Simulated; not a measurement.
**WS2 (Tungstenite): G0W0 under other settings**

Aim: change settings of a G0W0 run on WS2 (Tungstenite) and see what moves.

Program: an electronic-structure code. Level of theory: G0W0 on PBE, plane waves, PAW; PAW set soft_1. Results are calculated unless marked as measured.

Most raw output is cut from this account.

### Step 1. Set-up

The structure is hexagonal, space group P6_3/mmc (No. 194). Conventional cell: a = 3.153 Å, b = 3.153 Å, c = 12.323 Å, α = 90.00°, β = 90.00°, γ = 120.00°. Nearest to W lie 6 S at 2.40 Å. Nearest to S lie 3 W at 2.40 Å. Farther neighbours and most contacts between anions are not listed.

The cell and positions come from the Crystallography Open Database and are kept as given unless a step says otherwise. Spin-orbit coupling is left out unless a step names it.

### Step 2. The base run: 6×6×2 mesh, 240 empty bands, screening to 100 eV, PAW set soft_1 files

G0W0 replaces the xc potential by the self-energy, built once from these orbitals. Only a window of levels is corrected, while the sums run over the empty bands that the input names. This step takes PAW set soft_1 files.

input.yaml

```yaml
crystal:
  lattice:
    - [3.1532, 0.0, 0.0]
    - [-1.5766, 2.7307513032, 0.0]
    - [0.0, 0.0, 12.323]
  atoms:
    - { symbol: W, position: [0.3333333333, 0.6666666667, 0.25] }
    - { symbol: W, position: [0.6666666667, 0.3333333333, 0.75] }
    - { symbol: S, position: [0.3333333333, 0.6666666667, 0.6225] }
    - { symbol: S, position: [0.6666666667, 0.3333333333, 0.1225] }
    - { symbol: S, position: [0.3333333333, 0.6666666667, 0.8775] }
    - { symbol: S, position: [0.6666666667, 0.3333333333, 0.3775] }
kpoints:
  mp_grid: { grid: [6, 6, 2] }
hamiltonian:
  xc: pbe
  pseudopotentials: { kind: paw, paw: { folder: soft_1 } }
scf:
  occupations: { method: fixed }
gw:
  n_empty_bands: 240
  ecut_chi: 100
  qp_bands: [v2, c2]
  qp_kpoints: band_edges
  screening: { model: contour_deformation }
```

On the command line:

```sh
dft run input.yaml --threads 3 --pin off --max-ram 92160MiB --backend cuda --events-out ev --progress --plain --runs-dir out --devices 1 --max-vram 13GiB
```

Wall time 16 s (1 × NVIDIA H100 80GB HBM3 (shared by 6 runs) with 3 threads of AMD EPYC 7R13 (Zen 3), shared host); peak memory 1.3 GiB; 19 s of CPU time.

Numbers from this step:

```yaml
bands_summed: 266
rpa_eps_infinity_on_this_mesh_eigenvalues: 5.932, 14.11, 14.11
plane_waves_in_the_screening_matrix: 255
q_points_in_the_mesh: 72
g0w0_gap_on_the_mesh: 1.333 eV
k_of_the_valence_top: 0, 0, 0
k_of_the_conduction_bottom: 0.1667, 0.1667, 0
starting_gap_on_the_mesh: 0.9782 eV
z_at_the_valence_top: 0.7586
z_at_the_conduction_bottom: 0.7694
least_direct_g0w0_gap_on_the_computed_points: 2.318 eV
```

The gap on the mesh goes from 0.98 eV to 1.33 eV, a correction of +0.35 eV. Between the two edge states, bare exchange in place of the xc potential would open the gap by 4.62 eV, and correlation takes back 4.26 eV.

### Step 3. Variant: potentials

Other atomic data (norm-conserving) test the pseudisation: the cutoff goes from 420 to 1006.82 eV, with the same valence electrons.

This step: G0W0 on PBE, plane waves, norm-conserving pseudopotentials.

input.yaml, as its differences from that of step 2:

```diff
@@ -16,3 +16,3 @@
   xc: pbe
-  pseudopotentials: { kind: paw, paw: { folder: soft_1 } }
+  pseudopotentials: { kind: nc }
 scf:
```

It took 42 s on 1 × NVIDIA H100 80GB HBM3 (shared by 6 runs) with 3 threads; peak memory 1.8 GiB.

The G0W0 gap on the mesh is 1.332 eV.

Against the base:

| setting | base | variant |
| --- | --- | --- |
| files | PAW set soft_1 | norm-conserving |

| quantity | variant | base |
| --- | --- | --- |
| starting gap on the mesh | 0.981 | 0.978 |
| G0W0 gap on the mesh | 1.332 | 1.333 |
| least direct G0W0 gap on the computed points | 2.318 | 2.318 |
| Z at the valence top | 0.758 | 0.759 |
| Z at the conduction bottom | 0.769 | 0.769 |

### Step 4. Variant: potentials

This step: G0W0 on PBE, plane waves, PAW.

input.yaml, as its differences from that of step 3:

```diff
@@ -16,3 +16,3 @@
   xc: pbe
-  pseudopotentials: { kind: nc }
+  pseudopotentials: { kind: paw, source: dft }
 scf:
```

Elapsed: 28 s, on 1 × NVIDIA H100 80GB HBM3 (shared by 6 runs) with 3 threads; peak memory 1.7 GiB.

The G0W0 gap on the mesh is 1.331 eV.

Against the base:

| setting | base | variant |
| --- | --- | --- |
| files | PAW set soft_1 | hard PAW |

| quantity | variant | base |
| --- | --- | --- |
| starting gap on the mesh | 0.978 | 0.978 |
| G0W0 gap on the mesh | 1.331 | 1.333 |
| least direct G0W0 gap on the computed points | 2.319 | 2.318 |
| Z at the valence top | 0.759 | 0.759 |
| Z at the conduction bottom | 0.769 | 0.769 |

### Step 5. Variant: frequency model

A plasmon pole stands in for the full frequency dependence of the screening; this run shows what that costs in accuracy.

This step: G0W0 on PBE, plane waves, PAW; PAW set soft_1.

input.yaml, as its differences from that of step 4:

```diff
@@ -16,3 +16,3 @@
   xc: pbe
-  pseudopotentials: { kind: paw, source: dft }
+  pseudopotentials: { kind: paw, paw: { folder: soft_1 } }
 scf:
@@ -24,2 +24,2 @@
   qp_kpoints: band_edges
-  screening: { model: contour_deformation }
+  screening: { model: godby_needs }
```

The job ended after 21 s (1 × NVIDIA H100 80GB HBM3 (shared by 6 runs) with 3 threads; peak memory 1.6 GiB; 29 s of CPU time).

The G0W0 gap on the mesh is 1.339 eV.

Against the base:

| setting | base | variant |
| --- | --- | --- |
| frequency model | contour deformation | plasmon pole |

| quantity | variant | base |
| --- | --- | --- |
| starting gap on the mesh | 0.978 | 0.978 |
| G0W0 gap on the mesh | 1.339 | 1.333 |
| least direct G0W0 gap on the computed points | 2.370 | 2.318 |
| Z at the valence top | 0.789 | 0.759 |
| Z at the conduction bottom | 0.797 | 0.769 |

### Step 6. Results

```json
{"base": "1.33 eV, 16 s", "potentials": "1.33 eV, 28 s", "frequency model": "1.34 eV, 21 s"}
```

In words: Potentials: the gap moves by −0.001 eV and the time by a factor of 2.7 (the plane-wave cutoff goes from 420 to 1006.82 eV). Potentials: the gap moves by −0.002 eV (the plane-wave cutoff goes from 420 to 760 eV). Frequency model: the gap moves by +0.01 eV. All runs here use a coarse mesh and modest cutoffs; they test settings and are not final values. The 6×6×2 mesh is coarse for this cell (its supercell is 19 Å along the shortest edge). The RPA ε∞ on it, from the PBE start, is 5.93 and 14.11; such meshes misread the long-range screening, most where the gap is narrow. The many-body steps are scalar-relativistic: spin-orbit coupling is not in them.

[Paths, hosts, dates, memory and timing lines, banners, echoed tables and standing remarks are left out of the program output.]

[Logs are printed without paths, hosts, clocks, repeated set-up lines and the standing remarks that a program may print on its own settings, such as how far it seeks lower states.]

[Runs of the session that timed out or met a known fault of the program may be left out.]

[Cells called generated may have been cut or substituted from an entry of the Crystallography Open Database or the Materials Project.]

[Hosts, paths, dates, database ids (printed as entryN), source tags and the programs' standing remarks are cut or masked in the printed files.]
